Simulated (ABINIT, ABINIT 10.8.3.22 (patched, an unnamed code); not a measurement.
# A GW chain in ABINIT: CsH (Fm-3m)

How does a plane-wave GW calculation on CsH (Fm-3m) run from the first input to the gap?

Calculated with ABINIT 10.8.3.22 (patched build); LDA and many-body steps on it, plane waves.

The database entry behind the starting cell differs from later determinations by our own check (0.1 to 0.3 % short, probably kX units), so it need not match the best structure at ambient conditions.

## (1) The structure

It takes space group Fm-3m (No. 225, cubic). The conventional cell has a = 6.376 Å, b = 6.376 Å, c = 6.376 Å, α = 90.00°, β = 90.00°, γ = 90.00°. Nearest to Cs lie 6 H at 3.19 Å. H has 6 Cs at 3.19 Å nearest. Farther neighbours are not listed.

The cell and positions come from the Crystallography Open Database and are kept as given unless a step says otherwise. Spin-orbit coupling is left out unless a step names it.

## (2) Ground state

This step: ABINIT 10.8.3.22 (patched build); DFT, LDA, plane waves, norm-conserving pseudopotentials.

The ground-state density comes first.

File run.abi:

```
acell 3*1.0 Angstrom
rprim 
  -0.000000000000 3.188000000000 3.188000000000
  3.188000000000 -0.000000000000 3.188000000000
  3.188000000000 3.188000000000 -0.000000000000
ntypat 2
znucl 55 1
natom 2
typat 1 2
xred 
  0.000000000000 0.000000000000 0.000000000000
  0.500000000000 0.500000000000 0.500000000000
pp_dirpath "pseudos"
pseudos "Cs.upf, H.upf"
ecut 31
ngkpt 6 6 6
nshiftk 1
shiftk 0 0 0
kptopt 1
chksymbreak 0
nband 10
occopt 1
tolvrs 1e-10
nstep 60
prtwf 0
optforces 0
optstress 0
indata_prefix "in"
outdata_prefix "out"
tmpdata_prefix "tmp"
```

On the command line:

```
abinit run.abi > log
```

Numbers of over 12 decimals in the logs are rounded to 6 here.

Output:

```text
.Version 10.8.3.22 of ABINIT. v10.8.2 released Aug 2026.

 Symmetries : space group Fm -3 m (#225); Bravais cF (face-center cubic)
================================================================================
 Values of the parameters that define the memory need of the present run
     intxc =       0    ionmov =       0      iscf =       7    lmnmax =       8
     lnmax =       8     mgfft =      45  mpssoang =       4    mqgrid =    3001
     natom =       2  nloc_mem =       1    nspden =       1   nspinor =       1
    nsppol =       1      nsym =      48    n1xccc =    2501    ntypat =       2
    occopt =       1   xclevel =       1
-    mband =          10        mffmem =           1         mkmem =          16
       mpw =        3623          nfft =       91125          nkpt =          16
================================================================================
  Rough estimation (10% accuracy) of disk space for files :
================================================================================

--------------------------------------------------------------------------------
------------- Echo of variables that govern the present computation ------------
--------------------------------------------------------------------------------
 -outvars: echo values of preprocessed input variables --------
            acell      1.8897261259E+00  1.8897261259E+00  1.8897261259E+00 Bohr

      chksymbreak           0
             ecut      3.10000000E+01 Hartree
-          fftalg         112

              ixc       -1012
              kpt      0.00000000E+00  0.00000000E+00  0.00000000E+00
                       1.66666667E-01  0.00000000E+00  0.00000000E+00
                       3.33333333E-01  0.00000000E+00  0.00000000E+00
                       5.00000000E-01  0.00000000E+00  0.00000000E+00
                       1.66666667E-01  1.66666667E-01  0.00000000E+00
                       3.33333333E-01  1.66666667E-01  0.00000000E+00
                       5.00000000E-01  1.66666667E-01  0.00000000E+00
                      -3.33333333E-01  1.66666667E-01  0.00000000E+00
                      -1.66666667E-01  1.66666667E-01  0.00000000E+00
   [... 5 further rows ...]
                      -3.33333333E-01  3.33333333E-01  1.66666667E-01
                      -3.33333333E-01  5.00000000E-01  1.66666667E-01
         kptrlatt        6    0    0      0    6    0      0    0    6
          kptrlen      5.11191270E+01
P           mkmem          16
            natom           2
            nband          10
            ngfft          45      45      45
             nkpt          16
            nstep          60
             nsym          48
           ntypat           2
              occ      2.000000  2.000000  2.000000  2.000000  2.000000  0.000000
                       0.000000  0.000000  0.000000  0.000000
        optforces           0
        optstress           0
            prtwf           0
            rprim     -0.0000000000E+00  3.1880000000E+00  3.1880000000E+00
[...]
spgroup         225

           tolvrs      1.00000000E-10

             xred      0.0000000000E+00  0.0000000000E+00  0.0000000000E+00
[...]
znucl       55.00000    1.00000

================================================================================

 chkinp: Checking input parameters for consistency.

================================================================================
== DATASET  1 ==================================================================
-   mpi_nproc: 1, omp_nthreads: -1 (-1 if OMP is not activated)

--- !DatasetInfo
iteration_state: {dtset: 1, }
dimensions: {natom: 2, nkpt: 16, mband: 10, nsppol: 1, nspinor: 1, nspden: 1, mpw: 3623, }
cutoff_energies: {ecut:  31.0, pawecutdg:  -1.0, }
electrons: {nelect:   1.00000000E+01, charge:   0.00000000E+00, occopt:   1.00000000E+00, tsmear:   1.00000000E-02, }

 Real(R)+Recip(G) space primitive vectors, cartesian coordinates (Bohr,Bohr^-1):
 R(1)=  0.0000000  6.0244469  6.0244469  G(1)= -0.0829952  0.0829952  0.0829952
 R(2)=  6.0244469  0.0000000  6.0244469  G(2)=  0.0829952 -0.0829952  0.0829952
 R(3)=  6.0244469  6.0244469  0.0000000  G(3)=  0.0829952  0.0829952 -0.0829952
 Unit cell volume ucvol=  4.3730207E+02 bohr^3
 Angles (23,13,12)=  6.00000000E+01  6.00000000E+01  6.00000000E+01 degrees

 getcut: wavevector=  0.0000  0.0000  0.0000  ngfft=  45  45  45
         ecut(hartree)=     31.000   => boxcut(ratio)=   2.06051

--- Pseudopotential description ------------------------------------------------
- Cs Generated using ONCVPSP code by D. R. Hamann
- 55.00000   9.00000  201201                  znucl, zion, pspdat
12 -1012 3 -1 2328                            pspcod,pspxc,lmax,lloc,mmax
     nproj     2     2     2     2
  pspatm : epsatm=   21.68725381
         --- l  ekb(1:nproj) -->
[...]
pspatm: atomic psp has been read  and splines computed

- H Generated using ONCVPSP code by D. R. Hamann
-  1.00000   1.00000  180309                  znucl, zion, pspdat
12 -1012 1 -1 1180                            pspcod,pspxc,lmax,lloc,mmax
     nproj     2     1     0     0
  pspatm : epsatm=    0.35439867
         --- l  ekb(1:nproj) -->
             0   -1.665338   -0.519510
             1   -0.275071
 pspatm: atomic psp has been read  and splines computed

   2.20416525E+02                                ecore*ucvol(ha*bohr**3)
--------------------------------------------------------------------------------

_setup2: Arith. and geom. avg. npw (full set) are    3602.847    3602.825

================================================================================

--- !BeginCycle
iteration_state: {dtset: 1, }
solver: {iscf: 7, nstep: 60, nline: 4, wfoptalg: 0, }
tolerances: {tolvrs: 1.00E-10, }

     iter   Etot(hartree)      deltaE(h)  residm     vres2
 ETOT  1  -23.995877116049    -2.400E+01 2.032E-02 2.162E+02
 ETOT  2  -24.026635544660    -3.076E-02 6.803E-04 1.090E+00
 ETOT  3  -24.026903292651    -2.677E-04 2.019E-03 4.215E-01
 ETOT  4  -24.026934009558    -3.072E-05 2.475E-03 5.396E-04
 ETOT  5  -24.026934158056    -1.485E-07 3.509E-03 7.016E-05
 ETOT  6  -24.026934171512    -1.346E-08 7.499E-04 3.046E-06
 ETOT  7  -24.026934172015    -5.026E-10 4.624E-04 1.556E-07
 ETOT  8  -24.026934172056    -4.122E-11 7.432E-05 1.211E-08
 ETOT  9  -24.026934172058    -1.840E-12 1.214E-05 8.183E-11

 At SCF step    9       vres2   =  8.18E-11 < tolvrs=  1.00E-10 =>converged.

--- !ResultsGS
iteration_state: {dtset: 1, }
comment   : Summary of ground state results
lattice_vectors:
- [ -0.0000000,   6.0244469,   6.0244469, ]
- [  6.0244469,  -0.0000000,   6.0244469, ]
- [  6.0244469,   6.0244469,  -0.0000000, ]
lattice_lengths: [   8.51985,    8.51985,    8.51985, ]
lattice_angles: [ 60.000,  60.000,  60.000, ] # degrees, (23, 13, 12)
lattice_volume:   4.3730207E+02
convergence: {deltae: -1.840E-12, res2:  8.183E-11, residm:  1.214E-05, diffor:  0.000E+00, }
etotal    :  -2.40269342E+01
entropy   :   0.00000000E+00
fermie    :   6.42267460E-02
cartesian_stress_tensor: null
pressure_GPa: null
xred      :
- [  0.0000E+00,   0.0000E+00,   0.0000E+00, Cs]
- [  5.0000E-01,   5.0000E-01,   5.0000E-01,  H]
cartesian_forces: null
force_length_stats: {min: null, max: null, mean: null, }

 Integrated electronic density in atomic spheres:
 ------------------------------------------------
 Atom  Sphere_radius  Integrated_density
    1        2.00000          4.47256378
    2        2.00000          1.08668999
================================================================================

 ----iterations are completed or convergence reached----

 Mean square residual over all n,k,spin=   13.344E-08; max=  12.139E-06
 reduced coordinates (array xred) for    2 atoms
       0.000000000000      0.000000000000      0.000000000000
       0.500000000000      0.500000000000      0.500000000000
 rms dE/dt=  0.0000E+00; max dE/dt=  0.0000E+00; dE/dt below (all hartree)
    1       0.000000000000      0.000000000000      0.000000000000
    2       0.000000000000      0.000000000000      0.000000000000

 cartesian coordinates (angstrom) at end:
    1      0.000000     0.000000     0.000000
    2      3.188000     3.188000     3.188000
 length scales=  1.889726125908  1.889726125908  1.889726125908 bohr
              =  1.000000000000  1.000000000000  1.000000000000 angstroms
 prteigrs : about to open file out_EIG
 Fermi (or HOMO) energy (hartree) =   0.06423   Average Vxc (hartree)=  -0.28349
 Eigenvalues (hartree) for nkpt=  16  k points:
 kpt#   1, nband= 10, wtk=  0.00463, kpt=  0.0000  0.0000  0.0000 (reduced coord)
  -0.72637   -0.22574   -0.22574   -0.22574   -0.00418    0.24858    0.24858    0.24858
   0.27254    0.31552
 prteigrs : prtvol=0 or 1, do not print more k-points.

--- !EnergyTerms
iteration_state     : {dtset: 1, }
comment             : Components of total free energy in Hartree
kinetic             :  5.64887023681931E+00
hartree             :  3.20055276836607E+00
xc                  : -7.18822019839371E+00
Ewald energy        : -1.64153609977453E+01
psp_core            :  5.04037228558503E-01
local_psp           : -1.30822222923221E+01
non_local_psp       :  3.30540908265912E+00
total_energy        : -2.40269341720581E+01
total_energy_eV     : -6.53806186062633E+02
band_energy         : -2.80224718086789E+00

== END DATASET(S) ==============================================================
================================================================================

 -outvars: echo values of variables after computation  --------
           etotal     -2.4026934172E+01
            nband          10
             nkpt          16
          spgroup         225
 [... the other variables as echoed above ...]

 Calculation completed.
```

The job ended after 15 s (1 MPI rank of Arm Neoverse V2, shared host; peak memory 0.08 GiB).

This step gave:

- total energy: -653.8062 eV
- gap: 1.956 eV
- k of the valence top: 0.5, 0, 0
- k of the conduction bottom: 0.5, 0, 0
- least direct gap: 1.956 eV

The gap is direct, at (0.500, 0.000, 0.000).

(Continued in part 2 of 3.)

[Paths, hosts, dates, memory and timing lines, banners, echoed tables and standing remarks are left out of the program output.]

[Logs are printed without paths, hosts, clocks, repeated set-up lines and the standing remarks that a program may print on its own settings, such as how far it seeks lower states.]

[Runs of the session that timed out or met a known fault of the program may be left out.]

[Hosts, paths, dates, database ids (printed as entryN), source tags and the programs' standing remarks are cut or masked in the printed files.]

[G0W0 gaps are taken among the corrected bands and points alone; a level outside them can change the order at an edge.]

[Where the unnamed code stands beside ABINIT at settings called matched, ABINIT's density can come from a denser mesh and the files from another edition; pairs whose starting gaps differed by over 0.03 eV were left out, so agreement reads better than it is.]
